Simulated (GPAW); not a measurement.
# YB2 (P6/mmm): the Y L₃ absorption edge

What does one-electron theory with a core hole give for the Y L₃ edge of YB2 (P6/mmm)?

Method: X-ray absorption from dipole matrix elements to empty bands, plane-wave PAW LDA, in GPAW 26.7.0.

### Step 1. Set-up

Symmetry: P6/mmm, No. 191, hexagonal system. Conventional cell: a = 3.304 Å, b = 3.304 Å, c = 3.846 Å, α = 90.00°, β = 90.00°, γ = 120.00°. Nearest to Y lie 12 B at 2.71 Å. Nearest to B lie 3 B at 1.91 Å and 6 Y at 2.71 Å. Farther neighbours are not listed.

### Step 2. Ground state of the crystal

A plain self-consistent run shows whether there is a gap, which decides the set-up of the core-hole run.

Input file scf.py:

```python
import numpy as np
from ase import Atoms
from ase.parallel import parprint, paropen
from gpaw import GPAW, PW, FermiDirac, Mixer, MixerDif, setup_paths
from gpaw.test import gen
setup_paths.insert(0, '.')
gen('Y', name='nch2p', xcname='LDA', corehole=(2, 1, 0), write_xml=True)
from gpaw.mpi import world
world.barrier()

atoms = Atoms('YB2',
    cell=[[3.3042, 0, 0],
     [-1.6521, 2.86152114, 0],
     [0, 0, 3.8465]],
    scaled_positions=[[0, 0, 0],
     [0.66666667, 0.33333333, 0.5],
     [0.33333333, 0.66666667, 0.5]],
    pbc=True)
atoms.calc = calc = GPAW(legacy_gpaw=True, mode=PW(430), xc='LDA', setups={0: 'nch2p'},
    kpts={'size': (9, 9, 7), 'gamma': True}, occupations=FermiDirac(0.05),
    charge=0, mixer=Mixer(0.1, 5, 50), maxiter=150,
    convergence={'density': 0.0001}, txt='scf.txt')
energy = atoms.get_potential_energy() + calc.get_reference_energy()
ef = calc.get_fermi_level()
out = dict(energy=energy, fermi=ef, forces=atoms.get_forces().tolist())
parprint(f'all-electron energy {energy:.4f} eV, Fermi level {ef:.4f} eV')
ev = np.array([[calc.get_eigenvalues(k, s) for k in range(len(calc.get_ibz_k_points()))] for s in range(calc.get_number_of_spins())])
out['homo'], out['lumo'], out['counts'] = ev[ev < ef].max(), ev[ev > ef].min(), sorted(set((ev < ef).sum((0, 2)).tolist()))
out['filled'] = (ev[:, 0] < ef).sum(1).tolist()
import json
with paropen('out.json', 'w') as f:
    json.dump(out, f)
```

Run with:

```console
$ OMP_NUM_THREADS=1 mpirun -n 4 gpaw python scf.py
```

Numbers of over 12 decimals in the logs are rounded to 6 here.

What it wrote:

```text
Input parameters:
  convergence: {density: 0.0001}
  kpts: {gamma: True,
         size: (9, 9, 7)}
  maxiter: 150
  mixer: {backend: pulay,
          beta: 0.1,
          method: separate,
          nmaxold: 5,
          weight: 50}
  mode: {ecut: 430.0,
         name: pw}
  occupations: {fixmagmom: False,
                name: fermi-dirac,
                width: 0.05}
  setups: {0: nch2p}

Initialize ...

[... PAW data sets ...]

Reference energy: -93313.114991  # eV

Spin-paired calculation

[... convergence settings ...]
Symmetries present (total): 24
  [... symmetry matrices ...]

567 k-points: 9 x 9 x 7 Monkhorst-Pack grid
48 k-points in the irreducible part of the Brillouin zone
       k-points in crystal coordinates                weights
   0:     0.00000000    0.00000000    0.00000000          1/567
   1:     0.00000000    0.00000000    0.14285714          2/567
   2:     0.00000000    0.00000000    0.28571429          2/567
   3:     0.00000000    0.00000000    0.42857143          2/567
   4:     0.11111111    0.00000000    0.00000000          6/567
   5:     0.11111111    0.00000000    0.14285714         12/567
   6:     0.11111111    0.00000000    0.28571429         12/567
   7:     0.11111111    0.00000000    0.42857143         12/567
   8:     0.22222222   -0.11111111    0.00000000          6/567
   9:     0.22222222   -0.11111111    0.14285714         12/567
          ...
  47:     0.44444444    0.44444444    0.42857143         12/567

Wave functions: Plane wave expansion
  Cutoff energy: 430.000 eV
  Number of coefficients (min, max): 718, 757
  Pulay-stress correction: 0.000000 eV/Ang^3 (de/decut=0.000000)
  Using FFTW library
  Wavefunction extrapolation:
    Improved wavefunction reuse through dual PAW basis

Occupation numbers: Fermi-Dirac:
  width: 0.0500  # eV

Eigensolver
   Davidson(niter=2)

Densities:
  Coarse grid: 16*16*20 grid
  Fine grid: 32*32*40 grid
  Total Charge: 0.000000

Density mixing:
  Method: separate
  Backend: pulay
  Linear mixing parameter: 0.1
  old densities: 5
  Width of damping distribution: 1.1
  Damping of long wavelength oscillations: 50

[... Hamiltonian set-up ...]
Number of atoms: 3
Number of atomic orbitals: 21
Number of bands in calculation: 15
Number of valence electrons: 17
Bands to converge: occupied

... initialized

Initializing position-dependent things.

Density initialized from atomic densities
Creating initial wave functions:
  15 bands from LCAO basis set

         B  B

       Y

Atomic positions and initial magnetic moments

Positions:
   0 Y      0.000000    0.000000    0.000000    ( 0.0000,  0.0000,  0.0000)
   1 B      1.652100    0.953840    1.923250    ( 0.0000,  0.0000,  0.0000)
   2 B     -0.000000    1.907681    1.923250    ( 0.0000,  0.0000,  0.0000)

Unit cell:
           periodic     x           y           z      points  spacing
  1. axis:    yes    3.304200    0.000000    0.000000    16     0.1788
  2. axis:    yes   -1.652100    2.861521    0.000000    16     0.1788
  3. axis:    yes    0.000000    0.000000    3.846500    20     0.1923

  Lengths:   3.304200   3.304200   3.846500
  Angles:   90.000000  90.000000 120.000000

Effective grid spacing dv^(1/3) = 0.1922

iter:   1   -23.003337
iter:   2   -22.561616   -1.51  -1.03
iter:   3   -22.026026   -1.01  -1.14
iter:   4   -22.026699   -2.62  -1.62
iter:   5   -22.035622   -2.70  -1.64
iter:   6   -22.032979   -2.95  -2.25
iter:   7   -22.032152c  -3.57  -2.46
iter:   8   -22.031628c  -4.70  -2.77
iter:   9   -22.031627c  -4.77  -3.56
iter:  10   -22.031606c  -5.67  -3.35
iter:  11   -22.031606c  -7.19  -4.43c
iter:  12   -22.031605c  -7.87c -4.46c

Converged after 12 iterations.

Dipole moment: (-0.000000, 0.000000, -0.000000) |e|*Ang

Energy contributions relative to reference atoms: (reference = -93313.114991)

Kinetic:        +13.674742
Potential:      -11.322342
External:        +0.000000
XC:             -24.126736
Entropy (-ST):   -0.008845
Local:           -0.252848
SIC:             +0.000000
--------------------------
Free energy:    -22.036028
Extrapolated:   -22.031605

Showing only first 2 kpts
 Kpt  Band  Eigenvalues  Occupancy
  0     6      8.08229    2.00000
  0     7      8.08229    2.00000
  0     8      8.15053    1.99999
  0     9     14.11353    0.00000

  1     6      8.22238    1.99995
  1     7      8.22239    1.99995
  1     8      9.34403    0.00001
  1     9     13.14319    0.00000

Fermi level: 8.75285

No gap
No difference between direct/indirect transitions

Forces in eV/Ang:
  0 Y     0.00000    0.00000    0.00000
  1 B     0.00000    0.00000    0.00000
  2 B     0.00000   -0.00000    0.00000
Scalar-relativistic atomic LDA calculation for Y (Yttrium, Z=39)
Core hole in 2p state (2p occupation: 6.0)
750 radial gridpoints.
|------------------------------------------------|
|------------------------------------------------|
[... the atom generator's iteration count ...]

Energy contributions:
-------------------------
Kinetic:    +3468.645094
XC:          -105.479064
Potential:  -6743.658531
-------------------------
Total:      -3380.492502

state      eigenvalue         ekin         rmax
-----------------------------------------------
1s^2.0 :  -618.543443   785.386613        0.025
2s^2.0 :   -84.799187   156.853497        0.141
2p^6.0 :   -75.594584   151.889632        0.113
3s^2.0 :   -13.512336    39.809453        0.422
3p^6.0 :   -10.520490    36.681922        0.416
3d^10.0:    -5.564517    31.548104        0.361
4s^2.0 :    -1.763072     8.054635        1.128
4p^6.0 :    -1.027192     6.241997        1.244
4d^1.0 :    -0.097195     2.169838        1.804
5s^2.0 :    -0.155371     0.952255        3.320
5p^0.0 :    -0.054980     0.500247        4.410
-----------------------------------------------
(units: Bohr and Hartree)

Generating PAW setup
Kinetic energy of the core from tauc = 3468.026130082391
Cutoffs:
rc(s)=2.510
rc(p)=2.490
rc(d)=2.430
rc(vbar)=2.450
rc(comp)=2.410
rc(nct)=2.510

Kinetic energy of the core states: 3411.009492
Charge: 0.0
Core electrons: 28.0
Valence electrons: 11.0
Pseudo-core charge: 0.003786
Shape function alpha=1.722
Pseudo-electron charge 7.472037
state    eigenvalue         norm
--------------------------------
4s(2) :    -1.763072     0.685202
5s(2) :    -0.155371     0.971849
4p(6) :    -1.027192     0.548140
5p(0) :    -0.054980     0.976393
4d(1) :    -0.097195     0.865310
*d    :     0.902805
--------------------------------

Diagonalizing with gridspacing h=0.050

state   all-electron     PAW
-------------------------------
4s:      -1.763072    -1.763529
4p:      -1.027192    -1.027856
4d:      -0.097195    -0.097523
*f:                    0.059866
-------------------------------
all-electron energy -93335.1466 eV, Fermi level 8.7528 eV
```

Elapsed: 4.4 s, on 4 MPI ranks of Arm Neoverse V2, shared host; peak memory 0.16 GiB; 17 s of CPU time.

The mesh shows no gap, so the system is treated as a metal and the core electron is put at the Fermi level (neutral cell).

### Step 3. Spectrum without a core hole, Y atom 1

This cheap baseline ignores the attraction of the hole: it shows the absorber's empty states as they are in the ground state. The data set with a hole of occupation 0 only carries the core orbital.

The absorber has 12 B at 2.71 Å (12-fold, site symmetry 6/mmm).

Input file xas.py:

```python
import numpy as np
from ase import Atoms
from ase.parallel import parprint, paropen
from gpaw import GPAW, PW, FermiDirac, Mixer, MixerDif, setup_paths
from gpaw.test import gen
setup_paths.insert(0, '.')
gen('Y', name='nch2p', xcname='LDA', corehole=(2, 1, 0), write_xml=True)
from gpaw.mpi import world
world.barrier()

atoms = Atoms('YB2',
    cell=[[3.3042, 0, 0],
     [-1.6521, 2.86152114, 0],
     [0, 0, 3.8465]],
    scaled_positions=[[0, 0, 0],
     [0.66666667, 0.33333333, 0.5],
     [0.33333333, 0.66666667, 0.5]],
    pbc=True)
atoms.calc = calc = GPAW(legacy_gpaw=True, mode=PW(430), xc='LDA', setups={0: 'nch2p'},
    kpts={'size': (12, 12, 9), 'gamma': True}, occupations=FermiDirac(0.1),
    charge=0, mixer=Mixer(0.1, 5, 50), maxiter=150,
    convergence={'density': 0.0001}, txt='scf.txt')
energy = atoms.get_potential_energy() + calc.get_reference_energy()
ef = calc.get_fermi_level()
out = dict(energy=energy, fermi=ef, forces=atoms.get_forces().tolist())
parprint(f'all-electron energy {energy:.4f} eV, Fermi level {ef:.4f} eV')
ev = np.array([[calc.get_eigenvalues(k, s) for k in range(len(calc.get_ibz_k_points()))] for s in range(calc.get_number_of_spins())])
out['homo'], out['lumo'], out['counts'] = ev[ev < ef].max(), ev[ev > ef].min(), sorted(set((ev < ef).sum((0, 2)).tolist()))
out['filled'] = (ev[:, 0] < ef).sum(1).tolist()

from ase.units import Ha
from gpaw.xas import dipole_matrix_elements
nb = int(calc.get_number_of_electrons() / 2) + 30
top = nb
nscf = calc.fixed_density(kpts={'size': (8, 8, 6), 'gamma': True},
    convergence={'eigenstates': 1.0}, txt='nscf.txt')
nscf.diagonalize_full_hamiltonian(nbands=nb)
cell = atoms.cell.array
ops = [cell.T @ U.T @ np.linalg.inv(cell.T) for U in nscf.wfs.kd.symmetry.op_scc]
E = np.arange(-25, 34, 0.1)
fwhm = np.interp(E, [4, 25], [1.5, 3.5])
Y, X, zero, highest = 0, 0, 1e9, 1e9
for spin in range(nscf.get_number_of_spins()):
    wfs = nscf.wfs
    A = dipole_matrix_elements(wfs.setups[0])
    eps = np.zeros((wfs.kd.nibzkpts, nb))
    d = np.zeros((3, A.shape[1], wfs.kd.nibzkpts, nb), complex)
    for kpt in wfs.kpt_u:
        if kpt.s == spin and 0 in kpt.P_ani:
            eps[kpt.k] = kpt.eps_n * Ha
            d[:, :, kpt.k] = (kpt.weight * wfs.nspins / 2) ** 0.5 * np.inner(A, kpt.P_ani[0])
    world.sum(eps)
    world.sum(d)
    T = np.einsum('amkn,bmkn->abkn', d, d.conj()).real
    T = sum(np.einsum('ai,ijkn,bj->abkn', R, T, R) for R in ops) / len(ops)
    empty = eps > ef
    zero, highest = min(zero, eps[empty].min()), min(highest, eps[:, top - 1].min())
    lines = [(eps, T, empty)] if spin == 0 else lines + [(eps, T, empty)]
for eps, T, empty in lines:
    f = np.einsum('aakn->akn', T).reshape(3, -1)
    x = eps.ravel() - zero
    w = np.interp(x, E, fwhm) / 2.35482
    g = np.exp(-0.5 * ((E[:, None] - x) / w) ** 2) / (w * (2 * np.pi) ** 0.5)
    Y = Y + (f * empty.ravel()) @ g.T
    X = X + (f * ~empty.ravel()) @ g.T
out.update(E=E.round(2).tolist(), xas=Y.tolist(), xes=X.tolist(), zero=zero, valid=highest - zero, nk=len(eps), nb=nb)
for i in range(0, len(E), 10):
    parprint(f'{E[i]:7.2f}', *(f'{v:10.3e}' for v in Y[:, i]))
import json
with paropen('out.json', 'w') as f:
    json.dump(out, f)
```

Run with:

```console
$ OMP_NUM_THREADS=1 mpirun -n 4 gpaw python xas.py
```

What it wrote:

```text
Input parameters:
  convergence: {density: 0.0001}
  kpts: {gamma: True,
         size: (12, 12, 9)}
  maxiter: 150
  mixer: {backend: pulay,
          beta: 0.1,
          method: separate,
          nmaxold: 5,
          weight: 50}
  mode: {ecut: 430.0,
         name: pw}
  occupations: {fixmagmom: False,
                name: fermi-dirac,
                width: 0.1}
  setups: {0: nch2p}

Initialize ...

[...]
*d    :     0.902805
--------------------------------

Diagonalizing with gridspacing h=0.050

state   all-electron     PAW
-------------------------------
4s:      -1.763072    -1.763529
4p:      -1.027192    -1.027856
4d:      -0.097195    -0.097523
*f:                    0.059866
-------------------------------
all-electron energy -93335.1440 eV, Fermi level 8.7842 eV
[...]
32.00  1.315e-05  1.315e-05  1.614e-05
  33.00  1.291e-05  1.291e-05  1.491e-05
[key lines of the parts left out:]
Converged after 11 iterations.
Dipole moment: (-0.000000, -0.000000, -0.000000) |e|*Ang
Free energy:    -22.045013
Fermi level: 8.78424
```

Run time: 14 s. Hardware: 4 MPI ranks; peak memory 0.24 GiB.

The Y L₃ spectrum, Y atom 1, no core hole (energy from the lowest empty level; intensity scaled to a mean of 1 over the first 20 eV; polarised curves are means over the symmetry-equivalent atoms):

```
E (eV)  isotropic  ε ⊥ c  ε ∥ c
  -2.0       0.00   0.00   0.00
  -1.4       0.01   0.01   0.01
  -0.8       0.04   0.04   0.05
  -0.2       0.16   0.15   0.17
   0.4       0.29   0.28   0.31
   1.0       0.30   0.29   0.32
   1.6       0.30   0.29   0.32
   2.2       0.45   0.42   0.49
   2.8       0.68   0.65   0.74
   3.4       0.89   0.88   0.91
   4.0       1.14   1.15   1.11
   4.6       1.49   1.50   1.48
   5.2       1.88   1.84   1.95
   5.8       2.22   2.18   2.30
   6.4       2.43   2.43   2.42
   7.0       2.45   2.49   2.37
   7.6       2.31   2.34   2.25
   8.2       2.05   2.07   2.02
   8.8       1.72   1.73   1.69
   9.4       1.38   1.38   1.39
  10.0       1.16   1.12   1.25
  10.6       1.08   1.00   1.24
  11.2       1.02   0.94   1.19
  11.8       0.92   0.86   1.05
  12.4       0.77   0.74   0.83
  13.0       0.60   0.60   0.60
  13.6       0.47   0.50   0.42
  14.2       0.41   0.45   0.33
  14.8       0.40   0.45   0.30
  15.4       0.42   0.47   0.31
  16.0       0.45   0.50   0.36
  16.6       0.50   0.54   0.41
  17.2       0.54   0.58   0.47
  17.8       0.57   0.60   0.51
  18.4       0.58   0.61   0.54
  19.0       0.58   0.59   0.54
  19.6       0.56   0.57   0.53
  20.2       0.53   0.54   0.51
  20.8       0.52   0.53   0.49
  21.4       0.52   0.53   0.50
  22.0       0.55   0.56   0.54
  22.6       0.59   0.60   0.57
  23.2       0.63   0.64   0.60
  23.8       0.66   0.69   0.62
  24.4       0.69   0.72   0.63
  25.0       0.72   0.75   0.66
  25.6       0.76   0.77   0.72
  26.2       0.79   0.78   0.79
  26.8       0.81   0.78   0.87
  27.4       0.81   0.76   0.92
  28.0       0.81   0.74   0.95
  28.6       0.81   0.73   0.96
  29.2       0.81   0.73   0.96
  29.8       0.80   0.73   0.94
  30.4       0.79   0.72   0.92
  31.0       0.77   0.71   0.89
  31.6       0.74   0.69   0.85
```

Main maxima below 30 eV (height): 6.8 eV (2.47), 18.6 eV (0.58) and 27.4 eV (0.81). At an L edge the dipole rule selects empty d (and weakly s) states on the absorber, and the strong line at the onset measures the empty part of its d band.

The same matrix elements for filled bands give the Y L₃ emission of Y atom 1 (ground-state approximation; energy from the lowest empty level, largest value 1):

```
E (eV)  emission
-24.00      0.00
-23.25      0.00
-22.50      0.00
-21.75      0.00
-21.00      0.00
-20.25      0.00
-19.50      0.00
-18.75      0.00
-18.00      0.00
-17.25      0.00
-16.50      0.00
-15.75      0.00
-15.00      0.00
-14.25      0.00
-13.50      0.00
-12.75      0.00
-12.00      0.00
-11.25      0.00
-10.50      0.01
 -9.75      0.03
 -9.00      0.05
 -8.25      0.08
 -7.50      0.09
 -6.75      0.07
 -6.00      0.09
 -5.25      0.11
 -4.50      0.15
 -3.75      0.23
 -3.00      0.39
 -2.25      0.69
 -1.50      0.92
 -0.75      0.99
  0.00      0.67
  0.75      0.17
  1.50      0.01
  2.25      0.00
  3.00      0.00
```

Emission maxima: -0.8 eV (1.00).

### Step 4. Reference energy of the supercell

The photon energy needs a difference of total energies, so the cell and mesh of the coming hole run are first run without a hole.

Edit scf.py of step 2 so:

```diff
@@ -10,12 +10,33 @@
 
-atoms = Atoms('YB2',
-    cell=[[3.3042, 0, 0],
-     [-1.6521, 2.86152114, 0],
-     [0, 0, 3.8465]],
+atoms = Atoms('Y8B16',
+    cell=[[6.6084, 0, 0],
+     [-3.3042, 5.72304228, 0],
+     [0, 0, 7.693]],
     scaled_positions=[[0, 0, 0],
-     [0.66666667, 0.33333333, 0.5],
-     [0.33333333, 0.66666667, 0.5]],
+     [0, 0, 0.5],
+     [0, 0.5, 0],
+     [0.5, 0, 0],
+     [0, 0.5, 0.5],
+     [0.5, 0, 0.5],
+     [0.5, 0.5, 0],
+     [0.5, 0.5, 0.5],
+     [0.33333333, 0.16666667, 0.25],
+     [0.33333333, 0.16666667, 0.75],
+     [0.33333333, 0.66666667, 0.25],
+     [0.83333333, 0.16666667, 0.25],
+     [0.33333333, 0.66666667, 0.75],
+     [0.83333333, 0.16666667, 0.75],
+     [0.83333333, 0.66666667, 0.25],
+     [0.83333333, 0.66666667, 0.75],
+     [0.16666667, 0.33333333, 0.25],
+     [0.16666667, 0.33333333, 0.75],
+     [0.16666667, 0.83333333, 0.25],
+     [0.66666667, 0.33333333, 0.25],
+     [0.16666667, 0.83333333, 0.75],
+     [0.66666667, 0.33333333, 0.75],
+     [0.66666667, 0.83333333, 0.25],
+     [0.66666667, 0.83333333, 0.75]],
     pbc=True)
 atoms.calc = calc = GPAW(legacy_gpaw=True, mode=PW(430), xc='LDA', setups={0: 'nch2p'},
-    kpts={'size': (9, 9, 7), 'gamma': True}, occupations=FermiDirac(0.05),
+    kpts={'size': (4, 4, 3), 'gamma': True}, occupations=FermiDirac(0.1),
     charge=0, mixer=Mixer(0.1, 5, 50), maxiter=150,
```

Run with:

```console
$ OMP_NUM_THREADS=1 mpirun -n 4 gpaw python scf.py
```

What it wrote:

```text
Input parameters:
  convergence: {density: 0.0001}
  kpts: {gamma: True,
         size: (4, 4, 3)}
  maxiter: 150
  mixer: {backend: pulay,
          beta: 0.1,
          method: separate,
          nmaxold: 5,
          weight: 50}
  mode: {ecut: 430.0,
         name: pw}
  occupations: {fixmagmom: False,
                name: fermi-dirac,
                width: 0.1}
  setups: {0: nch2p}

Initialize ...

[...]
5s(2) :    -0.155371     0.971849
4p(6) :    -1.027192     0.548140
5p(0) :    -0.054980     0.976393
4d(1) :    -0.097195     0.865310
*d    :     0.902805
--------------------------------

Diagonalizing with gridspacing h=0.050

state   all-electron     PAW
-------------------------------
4s:      -1.763072    -1.763529
4p:      -1.027192    -1.027856
4d:      -0.097195    -0.097523
*f:                    0.059866
-------------------------------
all-electron energy -746681.2232 eV, Fermi level 8.7530 eV
[key lines of the parts left out:]
Converged after 15 iterations.
Dipole moment: (-0.000000, -0.000000, -0.000000) |e|*Ang
Free energy:   -176.422999
Fermi level: 8.75303
```

Elapsed: 57 s, on 4 MPI ranks; peak memory 0.4 GiB; 3.8 min of CPU time.

Reference energy: -746681.223 eV with the cores included.

(Part 1 of 3 ends here.)

[Banner, clock and machine lines of the logs are left out without a mark of their own.]

[Logs are printed without paths, hosts, clocks, repeated set-up lines and the standing remarks that a program may print on its own settings, such as how far it seeks lower states.]

[Hosts, paths, dates, database ids (printed as entryN), source tags and the programs' standing remarks are cut or masked in the printed files.]

[Lists of maxima count a maximum above −3 eV only where it reaches 4 % of the highest in the window and stands out from its surroundings by 2 % of it (1.5 % where it reaches 55 %); shoulders and weaker maxima are passed over, and of the rest the first, up to two pre-edge ones and the few strongest are named.]
